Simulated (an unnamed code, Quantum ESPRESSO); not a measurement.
# CaS (Oldhamite): from Born charge to LO-TO splitting

Wanted: the LO mode of CaS (Oldhamite) from the TO mode and the field response.

Main program and level: Quantum ESPRESSO 8.0 development, patched; DFT LDA, scalar-relativistic, plane waves, PseudoDojo norm-conserving pseudopotentials.

The database entry behind the starting cell differs from later determinations by our own check (0.1 to 0.3 % short, probably kX units), so it need not match the best structure at ambient conditions.

## (1) Set-up

The structure is cubic, space group Fm-3m (No. 225). Conventional cell: a = 5.562 Å, b = 5.562 Å, c = 5.562 Å, α = 90.00°, β = 90.00°, γ = 90.00°. Ca has 6 S at 2.78 Å nearest. Nearest to S lie 6 Ca at 2.78 Å. Farther neighbours and most contacts between anions are not listed.

This is the cell after its relaxation at this level of theory, not the database cell from which that began.

## (2) What the response run gave

A linear-response run on the relaxed cell, with the response to an electric field; only its zone-centre results are used. Cutoff 72 Ry, k mesh 8×8×8.

The log of the run:

```text
[banners, grids, parts of the stress and lines that vanish by symmetry left out]
Program PHONON v.8.0dev
     Dynamical matrices for q-points given in input
     (   1q-points):
[...]
Exchange-correlation= PW
                           (   1   4   0   0   0   0   0)
[...]
kinetic-energy cut-off    =      72.0000  Ry
     charge density cut-off    =     288.0000  Ry
     convergence threshold     =      1.0E-18
[...]
Exchange-correlation= PW
                           (   1   4   0   0   0   0   0)
[...]
q = (   0.0000000   0.0000000   0.0000000 )
     49 Sym.Ops. (with q -> -q+G )
     G cutoff =  805.9792  (  23973 G-vectors)     FFT grid: ( 45, 45, 45)
     number of k points=    29
[...]
Mode symmetry, O_h (m-3m)  point group:
[...]
Dielectric constant
[...]
End of electric fields calculation
          Dielectric constant in cartesian axis
          (       5.423024765       0.000000000      -0.000000000 )
          (       0.000000000       5.423024765       0.000000000 )
          (       0.000000000      -0.000000000       5.423024765 )
          Effective charges (d Force / dE) in cartesian axis without acoustic sum rule applied (asr)
           atom    1  Ca    Mean Z*:        2.35719
      Ex  (        2.35719        0.00000        0.00000 )
      Ey  (        0.00000        2.35719       -0.00000 )
      Ez  (        0.00000        0.00000        2.35719 )
           atom    2  S     Mean Z*:       -2.36036
      Ex  (       -2.36036       -0.00000       -0.00000 )
      Ey  (       -0.00000       -2.36036        0.00000 )
      Ez  (       -0.00000        0.00000       -2.36036 )
          Effective charges Sum: Mean:       -0.00317
[...]
Effective charges (d Force / dE) in cartesian axis with asr applied:
           atom    1  Ca    Mean Z*:        2.35878
[...]
atom    2  S     Mean Z*:       -2.35878
[...]
Dielectric constant from finite-differences
          (       5.423184748      -0.000000000      -0.000000000 )
          (      -0.000000000       5.423184748      -0.000000000 )
          (       0.000000000      -0.000000000       5.423184748 )
[...]
(      -0.000000000      -0.000000000      -0.000000000 )
          (       0.000000000      -0.000000000       0.000000000 )
          (      -0.000000000       0.000000000      -0.000000000 )
          (      -0.000000000      -0.000000000      -0.000000000 )
          (      -0.000000000      -0.000000000      -0.000000000 )
          (       0.000000000       0.000000000      -0.000000000 )
          (       0.000000000       0.000000000      -0.000000000 )
          (       0.000000000       0.000000000      -0.000000000 )
[...]
(      -0.000000000      -0.000000000      -0.000000000 )
          (      -0.000000000      -0.000000000      -0.000000000 )
          (       0.000000000       0.000000000       0.000000000 )
          (       0.000000000       0.000000000       0.000000000 )
          (       0.000000000       0.000000000       0.000000000 )
[...]
Representation #   1 modes #   1   2   3
[...]
End of self-consistent calculation
     Convergence has been achieved
     Representation #   2 modes #   4   5   6
[...]
End of self-consistent calculation
     Convergence has been achieved
[...]
Dielectric constant in cartesian axis
          (       5.423024765       0.000000000      -0.000000000 )
          (       0.000000000       5.423024765       0.000000000 )
          (       0.000000000      -0.000000000       5.423024765 )
          Effective charges (d Force / dE) in cartesian axis without acoustic sum rule applied (asr)
           atom    1  Ca    Mean Z*:        2.35719
      Ex  (        2.35719        0.00000        0.00000 )
      Ey  (        0.00000        2.35719       -0.00000 )
      Ez  (        0.00000        0.00000        2.35719 )
           atom    2  S     Mean Z*:       -2.36036
      Ex  (       -2.36036       -0.00000       -0.00000 )
      Ey  (       -0.00000       -2.36036        0.00000 )
      Ez  (       -0.00000        0.00000       -2.36036 )
          Effective charges Sum: Mean:       -0.00317
[...]
Effective charges (d Force / dE) in cartesian axis with asr applied:
           atom    1  Ca    Mean Z*:        2.35878
[...]
atom    2  S     Mean Z*:       -2.35878
[...]
q = (    0.000000000   0.000000000   0.000000000 )
[...]
freq (    1) =      -0.033800 [THz] =      -1.127436 [cm-1]
     freq (    2) =      -0.033800 [THz] =      -1.127436 [cm-1]
     freq (    3) =      -0.033800 [THz] =      -1.127436 [cm-1]
     freq (    4) =       7.272395 [THz] =     242.580987 [cm-1]
     freq (    5) =       7.272395 [THz] =     242.580987 [cm-1]
     freq (    6) =       7.272395 [THz] =     242.580987 [cm-1]
[...]
Mode symmetry, O_h (m-3m)  point group:
     freq (   1-   3) =         -1.1  [cm-1]   --> T_1u G_15  G_4- I
     freq (   4-   6) =        242.6  [cm-1]   --> T_1u G_15  G_4- I

   JOB DONE.
```

```tsv
quantity	value
cell volume Ω (Å³)	43.021
mass of Ca (u)	40.078
mass of S (u)	32.060
Born charge of Ca, raw (e)	2.357
Born charge of S, raw (e)	-2.360
ε∞	5.423
ω(TO) after the sum rule (cm⁻¹)	242.6
```

## (3) The calculation

The charges must sum to zero over the cell; taking off their mean, -0.002 e, leaves Z* = 2.359 e on Ca. In the polar mode Ca moves against S, so the reduced mass is μ = 40.08 × 32.06 / 72.14 = 17.812 u.

A longitudinal wave builds up a field that adds to the restoring force: ω(LO)² = ω(TO)² + 4π Z*² / (μ Ω ε∞), in Hartree atomic units. With μ = 32469 electron masses and Ω = 290.32 bohr³ the second term is 1.3678e-06 Ha², or 65884 cm⁻² (1 Ha = 219474.6 cm⁻¹).

So ω(LO) = √(58845 + 65884) = 353.2 cm⁻¹, and by the Lyddane-Sachs-Teller relation ε₀ = ε∞ (ω(LO)/ω(TO))² = 11.49.

## (4) Check against the program

The analysis program adds the same non-analytic term to the full matrix, here for q along (1 0 0).

The log of the run:

```text
[banner, memory and clock lines left out]
Program DYNMAT v.8.0dev

     Reading Dynamical Matrix from file g.dyn
     ...Force constants read
     ...epsilon and Z* read
     ...Raman cross sections read

     Polarizability (A^3 units)
     multiply by 0.404148 for Clausius-Mossotti correction (not under assume_isolated = 'mt')
        15.142218    0.000000    0.000000
         0.000000   15.142218   -0.000000
        -0.000000    0.000000   15.142218

     IR activities are in (D/A)^2/amu units

# mode   [cm-1]    [THz]      IR
    1     -0.00   -0.0000    0.0000
    2     -0.00   -0.0000    0.0000
    3      0.00    0.0000    0.0000
    4    242.58    7.2725    7.2067
    5    242.58    7.2725    7.2067
    6    353.17   10.5878    7.2067
```

ε₀ comes from the program's run without a direction of q.

```tsv
quantity	by hand	program
ω(LO) (cm⁻¹)	353.2	353.2
ε₀	11.49	11.49
```

## (5) Summary of results

| Property | Result |
| --- | --- |
| TO mode | 242.6 cm⁻¹ |
| LO mode | 353.2 cm⁻¹ |
| static dielectric constant | 11.49 |

What this shows: The LO mode of CaS (Oldhamite) lies at 353 cm⁻¹, 111 cm⁻¹ above the TO mode; the formula meets the program within 0.1 cm⁻¹, as it must for a cubic crystal with one polar mode. ω(LO)² − ω(TO)² goes with Z*²/ε∞: an error of 5 % in ε∞ would move the LO mode by 4.5 cm⁻¹, and semilocal functionals tend to overestimate ε∞. These are harmonic values at zero temperature, at the volume of this functional, for the structure held cubic; stability elsewhere in the zone is no part of this calculation.

Wall times in the study that this comes from, which may hold more runs than are used here (LDA, CaS, 2 atoms, k-mesh 8×8×8, cutoff 72 Ry), on shared hosts:

| program | run | hardware | runs | wall time |
| --- | --- | --- | --- | --- |
| Quantum ESPRESSO's pw.x | SCF | 2 MPI ranks of Intel Xeon Platinum 8488C (Sapphire Rapids) | 1 | 12 s |
| Quantum ESPRESSO's ph.x | phonons by linear response | 2 MPI ranks of Intel Xeon Platinum 8488C (Sapphire Rapids) | 1 | 9.4 min |
| Quantum ESPRESSO's dynmat.x | zone-centre modes, IR and Raman | 1 thread of Intel Xeon Platinum 8488C (Sapphire Rapids) | 2 | 0.59 to 0.62 s each |

Each time is that of one step. Some steps read the files of earlier runs, which need not all be listed here.

[Host names and launcher messages were left out of these logs when they were recorded.]

[Logs are printed without paths, hosts, clocks, repeated set-up lines and the standing remarks that a program may print on its own settings, such as how far it seeks lower states.]

[Hosts, paths, dates, database ids (printed as entryN), source tags and the programs' standing remarks are cut or masked in the printed files.]
